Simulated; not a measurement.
# YbAs: convergence and level of theory in optics, part 2 of 2

How far do the settings move the optical read-outs of YbAs?

DFT, PBE, plane-wave PAW, default files, scalar-relativistic, independent-particle optical response without local fields.

So far. Step 4 (Sum at the mesh points, shifted, 12×12×12): The Drude plasma energy along the first axis goes from 4.33 to 4.35 eV and the centre of weight of the strongest loss peak stays at 16.9 eV, in 75 % of the base run's time. Step 5 (Functional PBEsol): The conductivity's main peak above 1 eV goes from 30.2 to 30.1 eV, the Drude plasma energy along the first axis hardly moves (4.334 to 4.338 eV) and the centre of weight of the strongest loss peak stays at 16.9 eV, at about the same cost.

### 6. Coarser mesh, 4×4×4 (continued)

The Im ε has structure finer than the step of the table below, so its rows give means over 1 eV, whole bins alone (the curve runs from 0.3 to 40 eV). Peaks (eV: height): base run 2.0: 8.53, 6.2: 9.33, 29.2: 2.32, 30.1: 2.49; coarser mesh, 4×4×4 2.0: 8.52, 6.2: 9.34, 29.2: 2.31, 30.1: 2.49.

The runs together. Table of Im ε by photon energy; means over each step:

| photon energy (eV) | base run | coarser mesh, 4×4×4 |
| --- | --- | --- |
| 1 | 21.9 | 22.0 |
| 2 | 7.07 | 7.07 |
| 3 | 5.94 | 5.94 |
| 4 | 5.82 | 5.82 |
| 5 | 7.64 | 7.65 |
| 6 | 8.98 | 8.99 |
| 7 | 6.88 | 6.88 |
| 8 | 5.01 | 5.01 |
| 9 | 3.32 | 3.32 |
| 10 | 1.86 | 1.86 |
| 11 | 0.873 | 0.875 |
| 12 | 1.16 | 1.16 |
| 13 | 0.950 | 0.950 |
| 14 | 0.784 | 0.785 |
| 15 | 0.653 | 0.655 |
| 16 | 0.619 | 0.620 |
| 17 | 0.299 | 0.299 |
| 18 | 0.203 | 0.204 |
| 19 | 0.165 | 0.166 |
| 20 | 0.144 | 0.145 |
| 21 | 0.155 | 0.157 |
| 22 | 0.100 | 0.101 |
| 23 | 0.153 | 0.154 |
| 24 | 0.183 | 0.183 |
| 25 | 0.238 | 0.239 |
| 26 | 0.483 | 0.483 |
| 27 | 0.757 | 0.756 |
| 28 | 1.34 | 1.34 |
| 29 | 1.96 | 1.96 |
| 30 | 1.71 | 1.71 |
| 31 | 0.704 | 0.704 |
| 32 | 0.309 | 0.310 |
| 33 | 0.147 | 0.147 |
| 34 | 0.856 | 0.855 |
| 35 | 0.464 | 0.464 |
| 36 | 0.232 | 0.232 |
| 37 | 0.179 | 0.180 |
| 38 | 0.238 | 0.238 |
| 39 | 0.220 | 0.220 |

The conductivity's main peak above 1 eV stays at 30.2 eV, the Drude plasma energy along the first axis goes from 4.33 to 4.35 eV and the centre of weight of the strongest loss peak stays at 16.9 eV, in 29 % of the base run's time.

### 7. Cutoff, 600 eV

Against step 2, at the same geometry, the cutoff changes.

A check of the basis size.

File input.yaml:

```yaml
crystal:
  lattice:
    - [0.0, 2.849, 2.849]
    - [2.849, 0.0, 2.849]
    - [2.849, 2.849, 0.0]
  atoms:
    - { symbol: Yb, position: [0.0, 0.0, 0.0] }
    - { symbol: As, position: [0.5, 0.5, 0.5] }
kpoints:
  mp_grid: { grid: [9, 9, 9] }
scf:
  occupations: { method: fermi_dirac, width: 0.1 }
hamiltonian:
  xc: pbe
  pseudopotentials: { kind: paw }
basis:
  ecutwfc: 600
output:
  optics:
    e_range: [0, 40]
    de: 0.05
    sigma: 0.2
    drude_damping: 0.2
    nscf_kmesh: { grid: [12, 12, 12] }
    bands: auto
```

A higher cutoff as a rule lowers the total energy; the question is whether the property still moves.

Launch:

```console
> dft run input.yaml --threads 2 --pin off --max-ram 5120MiB --backend cpu --events-out ev --progress --plain --runs-dir out
```

Numbers of over 12 decimals in the logs are rounded to 6 here.

What it wrote:

```text
[...]
Crystal: 2 atoms, lattice volume = 46.250 Å³
Basis set: ecut = 600 eV, 1471 PW (Γ)
Bands: 24, of which v1, the nominal top of the filled ones, is band 20 counted from 1 (19 counted from 0)
[...]
k-points: 35 of 729
[...]
SCF 1 converged in 12 iterations: F = -18653.456875 eV  dr2 = 1.03e-12
[...]
SCF converged after 12 iterations
Free energy (F): -18653.456875 eV
[...]
Fermi energy:    12.368290 eV
[...]
(head of the table of spectra)
# intraband_term = drude
# n_periodic_directions = 3
[...]
# eps1_interband_at_0_completed(xx yy zz) = 95.219036 95.219036 95.219036
# k_sum = mesh_cells
# eps2_relative_error = 0.0012
# drude_weight_relative_error = 0.0040
# eps1_interband_at_0_relative_error = 0.0056
# f_sum_interband_n_eff(xx yy zz) = 20.958888 20.958888 20.958888
# f_sum_interband_n_eff_momentum_only(xx yy zz) = 16.821682 16.821682 16.821682
# fermi_ev = 12.373292
# fermi_mp_grid = 12 12 12
# fermi_mp_shift = 0 0 0
# occupation_method = fermi_dirac
# smearing_width_ev = 1e-1
# drude_damping_ev = 2e-1
[...]
# drude_plasma_energy_ev(xx yy zz) = 4.334304 4.334304 4.334304
# f_sum_intraband_n_eff(xx yy zz) = 0.630132 0.630132 0.630132
# f_sum_n_eff(xx yy zz) = 21.589020 21.589020 21.589020 of n_electrons = 39.000000
```

Elapsed: 68 s, on 2 threads of Arm Neoverse V1, shared host; peak memory 1.3 GiB.

This step gave:

- centre of weight of the strongest loss peak in the window: 16.87 eV
- Drude plasma energy, first axis: 4.334 eV
- spectra valid up to: 59.8484 eV
- program's estimate of the k-sum error in Im epsilon: 0.12 %
- electrons in the f-sum: 21.59

The Im ε has structure finer than the step of the table below, so its rows give means over 1 eV, whole bins alone (the curve runs from 0.3 to 40 eV). Peaks (eV: height): base run 2.0: 8.53, 6.2: 9.33, 29.2: 2.32, 30.1: 2.49; cutoff, 600 eV 2.0: 8.53, 6.2: 9.33, 29.2: 2.32, 30.1: 2.49.

The runs together. Table of Im ε by photon energy; means over each step:

| photon energy (eV) | base run | cutoff, 600 eV |
| --- | --- | --- |
| 1 | 21.9 | 22.0 |
| 2 | 7.07 | 7.07 |
| 3 | 5.94 | 5.93 |
| 4 | 5.82 | 5.82 |
| 5 | 7.64 | 7.64 |
| 6 | 8.98 | 8.98 |
| 7 | 6.88 | 6.88 |
| 8 | 5.01 | 5.01 |
| 9 | 3.32 | 3.32 |
| 10 | 1.86 | 1.86 |
| 11 | 0.873 | 0.873 |
| 12 | 1.16 | 1.16 |
| 13 | 0.950 | 0.949 |
| 14 | 0.784 | 0.784 |
| 15 | 0.653 | 0.654 |
| 16 | 0.619 | 0.619 |
| 17 | 0.299 | 0.299 |
| 18 | 0.203 | 0.203 |
| 19 | 0.165 | 0.165 |
| 20 | 0.144 | 0.144 |
| 21 | 0.155 | 0.155 |
| 22 | 0.100 | 0.100 |
| 23 | 0.153 | 0.154 |
| 24 | 0.183 | 0.183 |
| 25 | 0.238 | 0.239 |
| 26 | 0.483 | 0.483 |
| 27 | 0.757 | 0.757 |
| 28 | 1.34 | 1.34 |
| 29 | 1.96 | 1.96 |
| 30 | 1.71 | 1.71 |
| 31 | 0.704 | 0.704 |
| 32 | 0.309 | 0.309 |
| 33 | 0.147 | 0.147 |
| 34 | 0.856 | 0.857 |
| 35 | 0.464 | 0.464 |
| 36 | 0.232 | 0.232 |
| 37 | 0.179 | 0.179 |
| 38 | 0.238 | 0.238 |
| 39 | 0.220 | 0.220 |

The conductivity's main peak above 1 eV stays at 30.2 eV, the Drude plasma energy along the first axis stays at 4.33 eV and the centre of weight of the strongest loss peak stays at 16.9 eV, at 1.3 times the base run's time.

### 8. The ladder

Times are for 2 threads of Arm Neoverse V1, shared host. The runs compared:

| no. | run | Drude plasma energy, first axis (eV) | centre of weight of the strongest loss peak in the window (eV) | time | memory (GiB) |
| --- | --- | --- | --- | --- | --- |
| 1 | spectrum | 4.334 | 16.87 | 52 s | 1.2 |
| 2 | functional revpbe | 4.327 | 16.88 | 52 s | 1.2 |
| 3 | sum at the mesh points, shifted, 12×12×12 (k not converged) | 4.349 | 16.87 | 39 s | 0.87 |
| 4 | functional PBEsol | 4.338 | 16.87 | 51 s | 1.2 |
| 5 | coarser mesh, 4×4×4 | 4.348 | 16.88 | 15 s | 0.73 |
| 6 | cutoff, 600 eV | 4.334 | 16.87 | 68 s | 1.3 |

### 9. Outcome

| Item | Value |
| --- | --- |
| main peak of the optical conductivity above 1 eV, first axis | 30.2 eV |
| Drude plasma energy, first axis | 4.33 eV |
| centre of weight of the strongest loss peak in the window, first axis | 16.9 eV |

What this shows: The Drude plasma energy along the first axis changes by under 1 % in “sum at the mesh points, shifted, 12×12×12”, “coarser mesh, 4×4×4”, “functional revpbe” and “functional PBEsol”. Along x the bare Drude plasma energy is 4.3 eV; Re ε first rises through zero at 1.69 eV, far lower, because interband transitions screen the carriers. Im ε is 5.3 there, so the loss peak at that energy is weak. In the base run ε includes the program's bounded estimate of what the bands above those summed add. The carriers' damping of 0.2 eV is typed, not computed; at 0.8 eV the carriers give 28 % of Im ε along the first axis; the rest comes from the sum over bands, which at low energy also holds close bands and the noise of the mesh. Open f shells are treated without a Hubbard term, which puts f bands too near the Fermi level. Spin-orbit coupling is left out although heavy atoms are present. The Fermi-Dirac width of 0.1 eV acts as an electron temperature of 1200 K in the carriers' term.

[Logs are printed without paths, hosts, clocks, repeated set-up lines and the standing remarks that a program may print on its own settings, such as how far it seeks lower states.]

[Hosts, paths, dates, database ids (printed as entryN), source tags and the programs' standing remarks are cut or masked in the printed files.]
